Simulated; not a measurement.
**EuS (Fm-3m): relaxing the cell for a phonon run**

Aim: bring EuS (Fm-3m) to small forces and stress, as phonons need.

Main program and level: unnamed code; DFT PBEsol+U, scalar-relativistic, plane waves, PAW.

Experimental background.

“The Influence of Yb Doping and Sintering Conditions on the Magnetocaloric and Mechanical Properties of EuS” (2022, pmc:9457925) reports for EuS, rock salt (NaCl type), by powder X-ray diffraction (spark plasma sintered compact, 1200 C): lattice constant a (cubic lattice constant, sintered at 1200 C (unit not printed …) 5.9691 Å [Sintered polycrystal; unit not printed; table column headed sulfurization condition …].

This is a report of a sequence of runs, with most program output left out.

The database entry behind the starting cell differs from later determinations by our own check (0.1 to 0.3 % short, probably kX units), so it need not match the best structure at ambient conditions.

**1. The starting structure**

It takes space group Fm-3m (No. 225, cubic). The conventional cell has a = 5.957 Å, b = 5.957 Å, c = 5.957 Å, α = 90.00°, β = 90.00°, γ = 90.00°. Nearest to Eu lie 6 S at 2.98 Å. Nearest to S lie 6 Eu at 2.98 Å. Farther neighbours and most contacts between anions are not listed.

**2. A magnetic order at the starting cell, 2 atoms**

Phonons depend on the magnetic state, so simple orders are compared first, at the starting cell. This run starts ferromagnetic.

Contents of input.yaml:

```yaml
crystal:
  lattice:
    - [0.0, 2.9785, 2.9785]
    - [2.9785, 0.0, 2.9785]
    - [2.9785, 2.9785, 0.0]
  atoms:
    - { symbol: Eu, position: [0.0, 0.0, 0.0], spin: 7.0 }
    - { symbol: S, position: [0.5, 0.5, 0.5] }
kpoints:
  mp_grid: { grid: [8, 8, 8] }
hamiltonian:
  xc: pbesol
  hubbard: { sites: [{ species: Eu, l: f, u_eff: 6.0 }] }
scf:
  occupations: { method: gaussian, width: 0.05 }
  max_iter: 100
output:
  forces: true
  stress: true
  eigenvalues: true
  populations: true
magnetization:
  spin_polarized: true
```

On the command line:

```console
$ dft run input.yaml --threads 4 --pin off --max-ram 14336MiB --backend cpu --events-out ev --progress --plain --runs-dir out
```

Run time: 3.2 s. Hardware: 4 threads of Intel Xeon 6975P-C (Granite Rapids), shared host; peak memory 0.49 GiB.

This step gave:

| Property | Result |
| --- | --- |
| magnetization | 7 μB |
| absolute magnetization | 7.142 μB |
| site moments | 6.860, -0.06729 μB |
| pressure | -2.114 GPa |
| gap on the k-mesh | 0.5750 eV |
| volume per atom | 26.42 Å³ |
| gap by spin | 0.5750, 2.280 eV |
| direct gap on mesh | 1.000 eV |

At this level the gap is 0.57 eV on the k-mesh of the self-consistent run, which can miss the band edges. The cell carries a net spin moment of 7.00 μB and an absolute one of 7.14 μB.

**3. A magnetic order at the starting cell, 4 atoms**

Phonons depend on the magnetic state, so simple orders are compared first, at the starting cell. This run starts antiferromagnetic, q = (0.5, 0.5, 0.5).

System of this step: EuS (Fm-3m). The structure is cubic, space group Fm-3m (No. 225). Conventional cell: a = 5.957 Å, b = 5.957 Å, c = 5.957 Å, α = 90.00°, β = 90.00°, γ = 90.00°. Nearest to Eu lie 6 S at 2.98 Å. Nearest to S lie 6 Eu at 2.98 Å. Farther neighbours and most contacts between anions are not listed.

input.yaml, the sections that differ from step 2:

```yaml
crystal:
  lattice:
    - [2.9785, 0.0, -2.9785]
    - [2.9785, -2.9785, 0.0]
    - [-2.9785, -2.9785, -5.957]
  atoms:
    - { symbol: Eu, position: [0.0, 0.5, 0.5], spin: -7.0 }
    - { symbol: Eu, position: [0.0, 0.0, 0.0], spin: 7.0 }
    - { symbol: S, position: [0.5, 0.25, 0.75] }
    - { symbol: S, position: [0.5, 0.75, 0.25] }
kpoints:
  mp_grid: { grid: [9, 9, 9] }
# hamiltonian, scf, output, magnetization: as in step 2
```

Elapsed: 14 s, on 4 threads; peak memory 1 GiB; 49 s of CPU time.

This step gave:

* absolute magnetization: 14.17 μB
* site moments: -6.861, 6.861, -2.95e-7, -2.95e-7 μB
* pressure: -2.007 GPa
* gap on the k-mesh: 1.209 eV
* gap by spin: 1.209, 1.209 eV
* direct gap on mesh: 1.516 eV

At this level the gap is 1.21 eV on the k-mesh of the self-consistent run, which can miss the band edges. The cell carries a net spin moment of 0.00 μB and an absolute one of 14.17 μB, so the moments cancel.

**4. A magnetic order at the starting cell, 4 atoms (run 2)**

Phonons depend on the magnetic state, so simple orders are compared first, at the starting cell. This run starts antiferromagnetic, q = (0.5, 0.5, 0).

input.yaml, the sections that differ from step 3:

```yaml
crystal:
  lattice:
    - [2.9785, -2.9785, 0.0]
    - [-2.9785, -2.9785, 0.0]
    - [0.0, 0.0, -5.957]
  atoms:
    - { symbol: Eu, position: [0.5, 0.5, 0.5], spin: -7.0 }
    - { symbol: Eu, position: [0.0, 0.0, 0.0], spin: 7.0 }
    - { symbol: S, position: [0.5, 0.5, 0.0] }
    - { symbol: S, position: [0.0, 0.0, 0.5] }
kpoints:
  mp_grid: { grid: [8, 8, 6] }
# hamiltonian, scf, output, magnetization: as in step 3
```

It took 13 s on 4 threads; peak memory 0.82 GiB.

The cell carries a net spin moment of 0.00 μB and an absolute one of 14.10 μB, so the moments cancel.

**5. The orders compared**

An antiferromagnetic start is carried into the relaxation if it ends more than 3 meV per atom below the ferromagnetic start.

This step gave:

| Quantity | Value |
| --- | --- |
| start carried on | ferromagnetic |

Orders, by row:

| starting order | atoms | energy from the first start (meV/atom) | largest moment (μB) | gap on mesh (eV) | net moment of the cell (μB) | order kept |
| --- | --- | --- | --- | --- | --- | --- |
| ferromagnetic | 2 | 0 | 6.86 | 0.57 | 7 | yes |
| antiferromagnetic, q = (0.5, 0.5, 0.5) | 4 | 2.3 | 6.86 | 1.21 | 0 | yes |
| antiferromagnetic, q = (0.5, 0.5, 0) | 4 | 3.9 | 6.85 | 1.04 | 0 | yes |

The start carried on is the ferromagnetic one.

**6. Probe on a coarse mesh**

First a cheap look: the gap decides the mesh and the occupations, the pressure tells how far the cell has to move.

System of this step: EuS (Fm-3m). The structure is cubic, space group Fm-3m (No. 225). The conventional cell has a = 5.957 Å, b = 5.957 Å, c = 5.957 Å, α = 90.00°, β = 90.00°, γ = 90.00°. Nearest to Eu lie 6 S at 2.98 Å. Nearest to S lie 6 Eu at 2.98 Å. Farther neighbours and most contacts between anions are not listed.

input.yaml, the sections that differ from step 4:

```yaml
crystal:
  lattice:
    - [0.0, 2.9785, 2.9785]
    - [2.9785, 0.0, 2.9785]
    - [2.9785, 2.9785, 0.0]
  atoms:
    - { symbol: Eu, position: [0.0, 0.0, 0.0], spin: 7.0 }
    - { symbol: S, position: [0.5, 0.5, 0.5] }
kpoints:
  mp_grid: { grid: [6, 6, 6] }
scf:
  occupations: { method: gaussian, width: 0.1 }
  lower_state_search: "off"
# hamiltonian, output, magnetization: as in step 4
```

It took 0.85 s on 4 threads; peak memory 0.43 GiB; 2.5 s of CPU time.

Numbers from this step:

```
magnetization          : 7.000 μB
absolute magnetization : 7.140 μB
site moments           : 6.860, -0.06637 μB
pressure               : -2.086 GPa
gap on the k-mesh      : 0.5746 eV
gap by spin            : 0.5746, 2.277 eV
direct gap on mesh     : 0.9995 eV
```

The coarse mesh shows a gap of 0.57 eV and a pressure of -2.1 GPa.

**7. Bringing the structure to rest**

Harmonic phonons are second derivatives at a point where the forces vanish, and they are wanted at zero stress, so atoms and cell are relaxed first.

input.yaml, the sections that differ from step 6:

```yaml
crystal:
  lattice:
    - [0.0, 2.9785, 2.9785]
    - [2.9785, 0.0, 2.9785]
    - [2.9785, 2.9785, 0.0]
  atoms:
    - { symbol: Eu, position: [0.0, 0.0, 0.0], spin: 7.55 }
    - { symbol: S, position: [0.5, 0.5, 0.5] }
kpoints:
  mp_grid: { grid: [10, 10, 10] }
scf:
  occupations: { method: gaussian, width: 0.02 }
relax:
  adjacent_minimum: "off"
  f_tol: 0.005
  max_steps: 80
  cell: { stress_tol: 0.05 }
# hamiltonian, output, magnetization: as in step 6
```

It took 5.5 s on 4 threads; peak memory 0.55 GiB.

The steps of the relaxation:

| step | energy less that of the first step (eV) | largest force component (eV/Å) | pressure (GPa) | volume (Å³) |
| --- | --- | --- | --- | --- |
| 1 | 0.0000 | 0.0000 | -2.12 | 52.85 |
| 2 | -0.0138 | 0.0000 | 0.97 | 49.82 |
| 3 | -0.0159 | 0.0000 | -0.06 | 50.73 |
| 4 | -0.0159 | 0.0000 | 0.00 | 50.68 |
| 5* | -0.0149 | 0.0000 | -0.01 | 50.68 |

Relaxation steps marked * repeat the geometry before them on a plane-wave basis chosen anew for their cell, so energy and pressure can jump there.

The run keeps the 48 symmetry operations that it works with, so distortions that break them were not tested.

| conventional cell, symmetrised | before | after | change |
| --- | --- | --- | --- |
| a (Å) | 5.957 | 5.874 | -1.4 % |
| b (Å) | 5.957 | 5.874 | -1.4 % |
| c (Å) | 5.957 | 5.874 | -1.4 % |
| volume (Å³/atom) | 26.42 | 25.34 | -4.1 % |

The relaxed structure:

```
Eu S
1.0
     0.00000    2.93714    2.93714
     2.93714    0.00000    2.93714
     2.93714    2.93714    0.00000
Eu S
1 1
Direct
  0.00000 0.00000 0.00000
  0.50000 0.50000 0.50000
```

This step gave:

| Property | Result |
| --- | --- |
| absolute magnetization | 7.144 μB |
| site moments | 6.844, -0.06788 μB |
| pressure | -0.008592 GPa |
| gap on the k-mesh | 0.3456 eV |
| volume per atom | 25.34 Å³ |
| gap by spin | 0.3456, 2.176 eV |
| direct gap on mesh | 0.7804 eV |

In this step the volume went from 26.42 to 25.34 Å³/atom.

**8. Tight relaxation**

Phonons need a cell at rest on their own settings, so the relaxation is repeated with tight tolerances on forces and stress, using the mesh and the filling of the phonon run that follows.

input.yaml, the sections that differ from step 7:

```yaml
crystal:
  lattice:
    - [0.0, 2.9371390155, 2.9371390155]
    - [2.9371390155, 0.0, 2.9371390155]
    - [2.9371390155, 2.9371390155, 0.0]
  atoms:
    - { symbol: Eu, position: [0.0, 0.0, 0.0], spin: 7.53 }
    - { symbol: S, position: [0.5, 0.5, 0.5] }
kpoints:
  mp_grid: { grid: [12, 12, 12] }
relax:
  adjacent_minimum: "off"
  f_tol: 0.001
  max_steps: 60
  cell: { stress_tol: 0.01 }
# hamiltonian, scf, output, magnetization: as in step 7
```

Elapsed: 6 s, on 4 threads; peak memory 0.59 GiB.

Little changed from the start: no atom moved by 0.005 Å and no cell edge by 0.1 %.

Numbers from this step:

| Quantity | Value |
| --- | --- |
| site moments | 6.844, -0.06796 μB |
| pressure | 0.005545 GPa |
| gap on the k-mesh | 0.3439 eV |
| volume per atom | 25.33 Å³ |
| gap by spin | 0.3439, 2.175 eV |
| direct gap on mesh | 0.7789 eV |

The forces vanish by symmetry and the pressure is 0.006 GPa, within the tolerances set. The cell now holds 25.33 Å³/atom.

**9. What came out**

* space group after relaxation (within 0.01 Å): Fm-3m
* lattice constant a: 5.874 Å
* lattice constant b: 5.874 Å
* lattice constant c: 5.874 Å
* volume per atom: 25.3 Å³
* gap on the k-mesh: 0.344 eV

The forces vanish by symmetry and the pressure is 0.006 GPa, within the tolerances set. The cell now holds 25.33 Å³/atom. The relaxation keeps the symmetry of its start, so it says nothing on stability against lower symmetry. The magnetic state is the one that the run reached from its starting moments; a lower one was not ruled out. Spin-orbit coupling is left out, which can matter for the heavy elements here.

Calculation against experiment:

| quantity | measured | PBEsol+U, PAW |
| --- | --- | --- |
| lattice constant a (Å) | 5.9691 | 5.874 (-1.6 %) |

Measured values from pmc:9457925 (2022).

How well it matches: The lattice constant a is off by -1.6 %. The magnetic state of these runs (an ordered one) need not be that of the sample, so the match is not graded. For lattice constants the calculation has a static lattice, without zero-point motion or thermal expansion.

[Logs are printed without paths, hosts, clocks, repeated set-up lines and the standing remarks that a program may print on its own settings, such as how far it seeks lower states.]

[Hosts, paths, dates, database ids (printed as entryN), source tags and the programs' standing remarks are cut or masked in the printed files.]
